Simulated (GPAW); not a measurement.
# AlGaP2 (P-4m2): G0W0 on several meshes in GPAW

Wanted: mesh dependence and cost of G0W0 for AlGaP2 (P-4m2).

Method: LDA and many-body steps on it, plane waves, in GPAW 26.7.0.

## 1. The starting structure

It takes space group P-4m2 (No. 115, tetragonal). Conventional cell: a = 3.865 Å, b = 3.865 Å, c = 5.456 Å, α = 90.00°, β = 90.00°, γ = 90.00°. Al has 4 P at 2.36 Å nearest. Nearest to Ga lie 4 P at 2.37 Å. Nearest to P lie 2 Al at 2.36 Å and 2 Ga at 2.37 Å. Farther neighbours are not listed.

As a file:

```
Al Ga P
1.0
     3.86549    0.00000    0.00000
     0.00000    3.86549    0.00000
     0.00000    0.00000    5.45561
Al Ga P
1 1 2
Direct
  0.50000 0.50000 0.50000
  0.00000 0.00000 0.00000
  0.00000 0.50000 0.25039
  0.50000 0.00000 0.74961
```

The cell and positions are those that the Materials Project relaxed with its own functionals (PBE, PBE+U or r2SCAN), kept fixed.

## 2. Empty states on the mesh, 4×4×2 mesh, 384 bands

This step: GPAW 26.7.0; DFT, LDA, plane waves, PAW.

The sums over transitions need many empty states on a uniform mesh; this step solves for them.

run.py reads:

```python
import json
import numpy as np
from gpaw.mpi import world
from gpaw import GPAW

calc = GPAW('gs.gpw').fixed_density(kpts={'size': (4, 4, 2), 'gamma': True},
    parallel={'domain': 1, 'band': 1},
    txt='nscf.txt')
calc.diagonalize_full_hamiltonian(nbands=384)
calc.write('full.gpw', mode='all')
res = {}
kpts = calc.get_ibz_k_points()
res['kpts'] = kpts
res['eigenvalues'] = [calc.get_eigenvalues(kpt=k) for k in range(len(kpts))]
res['n_electrons'] = calc.get_number_of_electrons()

if world.rank == 0:
    with open('result.json', 'w') as f:
        json.dump(res, f, default=lambda x: x.tolist())
```

Started as:

```bash
> mpirun -n 4 gpaw python run.py
```

Numbers of over 12 decimals in the logs are rounded to 6 here.

What it wrote:

```text
Diagonalizing LCAO Hamiltonian
Converting LCAO to pw mode
convergence criteria:
- Maximum integral of absolute [eigenst]ate change: 4e-08 eV^2 / valence electron
maximum number of iterations: 100

SCF iterations
|iter     |     time |      energy | eigst |  dens |
|iter:   1|  |             | +0.76 |       |
|iter:   2|  |             | -0.85 |       |
|iter:   3|  |             | -2.25 |       |
[...]
|iter:  13|  |             | -6.69 |       |
|iter:  14|  |             | -7.32 |       |
|iter:  15|  |             | -7.69c|       |
SCF steps: 15
  __  _  _
 | _ |_)|_||  |
 |__||  | ||/\| - 26.7.0

Input parameters:
  mode=PW(ecut=450.000000),
  convergence={'density': 1e-06, 'bands': -3},
  gpts=array([20, 20, 27]),
  kpts=MonkhorstPack(size=(4, 4, 2), gamma=True),
  maxiter=100,
  nbands=16,
  occupations=Occupations(name='fermi-dirac', width=0.001, fixmagmom=False),
  parallel={'domain': 1, 'band': 1},
  xc=XC(name='LDA')
Matrix size: 1787x1787
# Writing to full.gpw (mode='all')
  [... matrices ...]

timing:  # [seconds]
  Total: 18.110  # ━━━━━━━━━━━━━━━━━━━━━━━━━━━━━━━━━━━━━━━━━━━━━━━━━━━━━━━━━━
```

Elapsed: 22 s, on 4 MPI ranks of Arm Neoverse V1, shared host; peak memory 1.7 GiB; 88 s of CPU time.

This step gave:

```
gap                                                           : 1.490 eV
k of the valence top                                          : 0, 0, 0
k of the conduction bottom                                    : 0.5, 0.5, 0
least direct gap                                              : 1.551 eV
k points computed                                             : 12
lowest point of the top converged band, above the valence top : 148.2459 eV
```

On this mesh the gap is 1.490 eV.

## 3. 4×4×2

Now the one-shot GW correction: screening in the RPA, then the self-energy of the levels asked for.

This step: G0W0 on LDA, plane waves, PAW.

run.py reads:

```python
import json
import numpy as np
from gpaw.mpi import world
from gpaw.response.g0w0 import G0W0

gw = G0W0('full.gpw',
    filename='gw',
    kpts=[0, 10],
    bands=(6, 10),
    ecut=96,
    nbands=174,
    integrate_gamma='WS',
    ppa=True)
gw.calculate()
res = {mode: {k: v for k, v in r.items() if k != 'sigma_eskwn'}
       for mode, r in gw.all_results.items()}

if world.rank == 0:
    with open('result.json', 'w') as f:
        json.dump(res, f, default=lambda x: x.tolist())
```

Started as:

```bash
> mpirun -n 4 gpaw python run.py
```

What it wrote:

```text
Using integrator: PointIntegrator
FrequencyGridDescriptor(from 0.000+0.000j to 0.000+27.211j eV, 2 points)
Nonperiodic BCs:  [False False False]
Using integrator: PointIntegrator
FrequencyGridDescriptor(from 0.000+0.000j to 0.000+27.211j eV, 2 points)
Nonperiodic BCs:  [False False False]
  ___  _ _ _
 |   || | | |
 | | || | | |
 |__ ||_____|
 |___|

BZ k-points: Symmetries present (total): 8

  [... matrices ...]
32 k-points: 4 x 4 x 2 Monkhorst-Pack grid + [1/8,1/8,1/4]
12 k-points in the irreducible part of the Brillouin zone
       k-points in crystal coordinates                weights
   0:     0.00000000    0.00000000    0.00000000          1/32
   1:     0.00000000    0.00000000    0.50000000          1/32
   2:     0.25000000    0.00000000    0.00000000          4/32
   3:     0.25000000    0.00000000    0.50000000          4/32
   4:     0.25000000    0.25000000    0.00000000          4/32
   5:     0.25000000    0.25000000    0.50000000          4/32
   6:     0.50000000    0.00000000    0.00000000          2/32
   7:     0.50000000    0.00000000    0.50000000          2/32
   8:     0.50000000    0.25000000    0.00000000          4/32
   9:     0.50000000    0.25000000    0.50000000          4/32
          ...
  11:     0.50000000    0.50000000    0.50000000          1/32

Distributing spins, k-points and bands (1 x 2 x 4) over 4 processes
Number of blocks: 1

Quasi particle states:
k-points (IBZ indices): [0, 10]
Band range: (6, 10)
  [... matrices ...]
Computational parameters:
Plane wave cut-off: 96 eV
Number of bands: 174
Coulomb cutoff: None
Broadening: 0.1 eV

fxc modes: GW
Kernel: RPA
Using Godby-Needs plasmon-pole approximation:
  Fitting energy: i*E0, E0 = 1.000 Hartree
Summing all q:

Calculating screened Coulomb potential
No Coulomb truncation
FrequencyGridDescriptor(from 0.000+0.000j to 0.000+27.211j eV, 2 points)
Removing empty qpoint cache files...

Calculating chi0 body with:
    Ground state adapter containing:
    Number of spins: 1
    Number of kpoints: 32
    Number of irreducible kpoints: 12
    Number of completely occupied states: 8
    Number of partially occupied states: 8
    Occupied states memory: 1.318359375 M / cpu

    Linear response parametrization:
    q_c: [0.0, 0.0, 0.0]
    Number of frequency points: 2
    Planewave cutoff: 96.0
    Number of bands: 174
    Number of planewaves: 181
    Broadening (eta): 1e-06
    comm.size: 4
    kncomm.size: 4
    blockcomm.size: 1

    Memory estimate of potentially large arrays:
        chi0_wGG: 0.999786 M / cpu
Integrating chi0 body.

Symmetries of q_c:
    Direct symmetries (Uq -> q): 8
    Indirect symmetries (TUq -> q): 8
In total 16 allowed symmetries.

  [... matrices ...]
12 groups of equivalent kpoints. 62.5% reduction.

Integral kind: response function
Integrating chi0 head and wings.

Symmetries of q_c:
    Direct symmetries (Uq -> q): 8
    Indirect symmetries (TUq -> q): 8
In total 16 allowed symmetries.

  [... matrices ...]
12 groups of equivalent kpoints. 62.5% reduction.

Integral kind: response function wings

Calculating chi0 body with:
    Ground state adapter containing:
    Number of spins: 1
    Number of kpoints: 32
    Number of irreducible kpoints: 12
    Number of completely occupied states: 8
    Number of partially occupied states: 8
    Occupied states memory: 1.318359375 M / cpu

    Linear response parametrization:
[... the further q-points ...]

Results:
f:      Occupation numbers
eps:     KS-eigenvalues [eV]
vxc:     KS vxc [eV]
exx:     Exact exchange [eV]
sigma:   Self-energies [eV]
dsigma:  Self-energy derivatives
Z:       Renormalization factors
qp:      QP-energies [eV]

k-point 0 (0): (0.000, 0.000, 0.000)                GW
band       f     eps     vxc     exx   sigma  dsigma       Z      qp
                                                                   GW
   6   1.000   4.345 -14.503 -16.187   1.262  -0.295   0.772   4.020
   7   1.000   4.345 -14.503 -16.187   1.262  -0.295   0.772   4.020
   8   0.000   5.896 -10.275  -6.222  -3.689  -0.255   0.797   6.186
   9   0.000   6.073 -12.677  -8.242  -3.589  -0.264   0.791   6.743

k-point 1 (10): (0.500, 0.500, 0.000)                GW
band       f     eps     vxc     exx   sigma  dsigma       Z      qp
                                                                   GW
   6   1.000   1.961 -13.098 -15.655   2.007  -0.312   0.762   1.543
   7   1.000   2.010 -12.944 -15.691   2.100  -0.318   0.759   1.519
   8   0.000   5.835  -9.940  -5.927  -3.648  -0.252   0.799   6.127
   9   0.000   5.835  -9.940  -5.927  -3.648  -0.252   0.799   6.127
```

It took 33 s on 4 MPI ranks; peak memory 1.3 GiB.

This step gave:

| Property | Result |
| --- | --- |
| G0W0 gap on the points computed | 2.107 eV |
| least direct G0W0 gap on the computed points | 2.166 eV |
| Z at the valence top | 0.7723 |
| Z at the conduction bottom | 0.7988 |
| starting gap on the mesh | 1.490 eV |
| k of the valence top | 0, 0, 0 |
| k of the conduction bottom | 0.5, 0.5, 0 |

The gap on the mesh goes from 1.49 eV to 2.11 eV, a correction of +0.62 eV.

## 4. Empty states on the mesh, 2×2×2 mesh, 184 bands

This step: DFT, LDA, plane waves, PAW.

run.py reads:

```python
import json
import numpy as np
from gpaw.mpi import world
from gpaw import GPAW

calc = GPAW('gs.gpw').fixed_density(kpts={'size': (2, 2, 2), 'gamma': True},
    parallel={'domain': 1, 'band': 1},
    txt='nscf.txt')
calc.diagonalize_full_hamiltonian(nbands=184)
calc.write('full.gpw', mode='all')
res = {}
kpts = calc.get_ibz_k_points()
res['kpts'] = kpts
res['eigenvalues'] = [calc.get_eigenvalues(kpt=k) for k in range(len(kpts))]
res['n_electrons'] = calc.get_number_of_electrons()

if world.rank == 0:
    with open('result.json', 'w') as f:
        json.dump(res, f, default=lambda x: x.tolist())
```

Started as:

```bash
> mpirun -n 4 gpaw python run.py
```

What it wrote:

```text
Diagonalizing LCAO Hamiltonian
Converting LCAO to pw mode
convergence criteria:
- Maximum integral of absolute [eigenst]ate change: 4e-08 eV^2 / valence electron
maximum number of iterations: 100

SCF iterations
|iter     |     time |      energy | eigst |  dens |
|iter:   1|  |             | +0.73 |       |
|iter:   2|  |             | -0.60 |       |
|iter:   3|  |             | -2.06 |       |
[...]
|iter:  10|  |             | -6.64 |       |
|iter:  11|  |             | -7.09 |       |
|iter:  12|  |             | -7.61c|       |
SCF steps: 12
  __  _  _
 | _ |_)|_||  |
 |__||  | ||/\| - 26.7.0

Input parameters:
  mode=PW(ecut=450.000000),
  convergence={'density': 1e-06, 'bands': -3},
  gpts=array([20, 20, 27]),
  kpts=MonkhorstPack(size=(2, 2, 2), gamma=True),
  maxiter=100,
  nbands=16,
  occupations=Occupations(name='fermi-dirac', width=0.001, fixmagmom=False),
  parallel={'domain': 1, 'band': 1},
  xc=XC(name='LDA')
Matrix size: 1787x1787
# Writing to full.gpw (mode='all')
  [... matrices ...]

timing:  # [seconds]
  Total: 11.611  # ━━━━━━━━━━━━━━━━━━━━━━━━━━━━━━━━━━━━━━━━━━━━━━━━━━━━━━━━━━
```

Elapsed: 15 s, on 4 MPI ranks; peak memory 1.4 GiB.

This step gave:

| Quantity | Value |
| --- | --- |
| gap | 1.490 eV |
| k of the valence top | 0, 0, 0 |
| k of the conduction bottom | 0.5, 0.5, 0 |
| least direct gap | 1.551 eV |
| k points computed | 6 |
| lowest point of the top converged band, above the valence top | 83.2179 eV |

On this mesh the gap is 1.490 eV.

## 5. 2×2×2

This step: G0W0 on LDA, plane waves, PAW.

run.py reads:

```python
import json
import numpy as np
from gpaw.mpi import world
from gpaw.response.g0w0 import G0W0

gw = G0W0('full.gpw',
    filename='gw',
    kpts=[0, 4],
    bands=(6, 10),
    ecut=96,
    nbands=174,
    integrate_gamma='WS',
    ppa=True)
gw.calculate()
res = {mode: {k: v for k, v in r.items() if k != 'sigma_eskwn'}
       for mode, r in gw.all_results.items()}

if world.rank == 0:
    with open('result.json', 'w') as f:
        json.dump(res, f, default=lambda x: x.tolist())
```

Started as:

```bash
> mpirun -n 4 gpaw python run.py
```

What it wrote:

```text
Using integrator: PointIntegrator
FrequencyGridDescriptor(from 0.000+0.000j to 0.000+27.211j eV, 2 points)
Nonperiodic BCs:  [False False False]
Using integrator: PointIntegrator
FrequencyGridDescriptor(from 0.000+0.000j to 0.000+27.211j eV, 2 points)
Nonperiodic BCs:  [False False False]
  ___  _ _ _
 |   || | | |
 | | || | | |
 |__ ||_____|
 |___|

BZ k-points: Symmetries present (total): 8

  [... matrices ...]
8 k-points: 2 x 2 x 2 Monkhorst-Pack grid + [1/4,1/4,1/4]
6 k-points in the irreducible part of the Brillouin zone
       k-points in crystal coordinates                weights
   0:     0.00000000    0.00000000    0.00000000          1/8
   1:     0.00000000    0.00000000    0.50000000          1/8
   2:     0.50000000    0.00000000    0.00000000          2/8
   3:     0.50000000    0.00000000    0.50000000          2/8
   4:     0.50000000    0.50000000    0.00000000          1/8
   5:     0.50000000    0.50000000    0.50000000          1/8

Distributing spins, k-points and bands (1 x 2 x 4) over 4 processes
Number of blocks: 1

Quasi particle states:
k-points (IBZ indices): [0, 4]
Band range: (6, 10)
  [... matrices ...]
Computational parameters:
Plane wave cut-off: 96 eV
Number of bands: 174
Coulomb cutoff: None
Broadening: 0.1 eV

fxc modes: GW
Kernel: RPA
Using Godby-Needs plasmon-pole approximation:
  Fitting energy: i*E0, E0 = 1.000 Hartree
Summing all q:

Calculating screened Coulomb potential
No Coulomb truncation
FrequencyGridDescriptor(from 0.000+0.000j to 0.000+27.211j eV, 2 points)
Removing empty qpoint cache files...

Calculating chi0 body with:
    Ground state adapter containing:
    Number of spins: 1
    Number of kpoints: 8
    Number of irreducible kpoints: 6
    Number of completely occupied states: 8
[...]
Number of frequency points: 2
    Planewave cutoff: 96.0
    Number of bands: 174
    Number of planewaves: 181
    Broadening (eta): 1e-06
    comm.size: 4
    kncomm.size: 4
    blockcomm.size: 1

    Memory estimate of potentially large arrays:
        chi0_wGG: 0.999786 M / cpu
Integrating chi0 body.

Symmetries of q_c:
    Direct symmetries (Uq -> q): 8
    Indirect symmetries (TUq -> q): 8
In total 16 allowed symmetries.

  [... matrices ...]
6 groups of equivalent kpoints. 25.0% reduction.

Integral kind: response function
Integrating chi0 head and wings.

Symmetries of q_c:
    Direct symmetries (Uq -> q): 8
    Indirect symmetries (TUq -> q): 8
In total 16 allowed symmetries.

  [... matrices ...]
6 groups of equivalent kpoints. 25.0% reduction.

Integral kind: response function wings

Calculating chi0 body with:
    Ground state adapter containing:
    Number of spins: 1
    Number of kpoints: 8
    Number of irreducible kpoints: 6
    Number of completely occupied states: 8
    Number of partially occupied states: 8
    Occupied states memory: 1.318359375 M / cpu

    Linear response parametrization:
[... the further q-points ...]

Results:
f:      Occupation numbers
eps:     KS-eigenvalues [eV]
vxc:     KS vxc [eV]
exx:     Exact exchange [eV]
sigma:   Self-energies [eV]
dsigma:  Self-energy derivatives
Z:       Renormalization factors
qp:      QP-energies [eV]

k-point 0 (0): (0.000, 0.000, 0.000)                GW
band       f     eps     vxc     exx   sigma  dsigma       Z      qp
                                                                   GW
   6   1.000   4.345 -14.503 -16.818   1.768  -0.290   0.775   3.921
   7   1.000   4.345 -14.503 -16.818   1.768  -0.290   0.775   3.922
   8   0.000   5.896 -10.275  -5.684  -4.153  -0.252   0.799   6.247
[...]
k-point 1 (4): (0.500, 0.500, 0.000)                GW
band       f     eps     vxc     exx   sigma  dsigma       Z      qp
                                                                   GW
[...]
8   0.000   5.835  -9.940  -5.712  -3.879  -0.244   0.804   6.116
   9   0.000   5.835  -9.940  -5.712  -3.879  -0.244   0.804   6.116
```

The job ended after 11 s (4 MPI ranks; peak memory 1.2 GiB).

This step gave:

```yaml
g0w0_gap_on_the_points_computed: 2.194 eV
least_direct_g0w0_gap_on_the_computed_points: 2.325 eV
z_at_the_valence_top: 0.7754
z_at_the_conduction_bottom: 0.8036
starting_gap_on_the_mesh: 1.490 eV
k_of_the_valence_top: 0, 0, 0
k_of_the_conduction_bottom: 0.5, 0.5, 0
```

Against G0W0 in GPAW (4×4×2 mesh, 174 bands, screening to 96 eV, Godby-Needs plasmon pole), the gap moves by +0.087 eV.

## 6. Side by side

Times are wall times on 4 MPI ranks of Arm Neoverse V1, shared host, good to a factor of about two.

```
  run   mesh  bands  screening cutoff (eV)  DFT gap (eV)  gap on the mesh (eV)  direct (eV)  time
4×4×2  4×4×2    174                     96         1.490                 2.107        2.166  33 s
2×2×2  2×2×2    174                     96         1.490                 2.194        2.325  11 s
```

## 7. Summary of results

```json
{
  "4×4×2": "2.107 eV",
  "2×2×2": "2.194 eV",
  "known limits": "not at the basis limit; no spin-orbit coupling; coarse k mesh"
}
```

What this shows: 2×2×2: +0.087 eV against 4×4×2. Bands and cutoff are finite, so the gap is not at the basis limit. The miss can reach some tenths of an eV and take either sign; the mesh is an error of its own. These stock PAW sets were not made for GW; the filled d or f shell of Ga lies in the frozen core, which bears on start and correction. In the G0W0 runs levels were corrected at 2 k points alone, so a gap called «on the mesh» is the least over those, and an edge elsewhere would be missed. The 4×4×2 mesh is coarse for this cell, which bears on the long-range parts of exchange and screening. Mesh or cutoff lie under what a gap needs, so these runs test behaviour and cost; their gaps are not to be quoted. The many-body steps are scalar-relativistic: spin-orbit coupling is not in them.

[Paths, hosts, dates, memory and timing lines, banners, echoed tables and standing remarks are left out of the program output.]

[Logs are printed without paths, hosts, clocks, repeated set-up lines and the standing remarks that a program may print on its own settings, such as how far it seeks lower states.]

[Runs of the session that timed out or met a known fault of the program may be left out.]

[Hosts, paths, dates, database ids (printed as entryN), source tags and the programs' standing remarks are cut or masked in the printed files.]
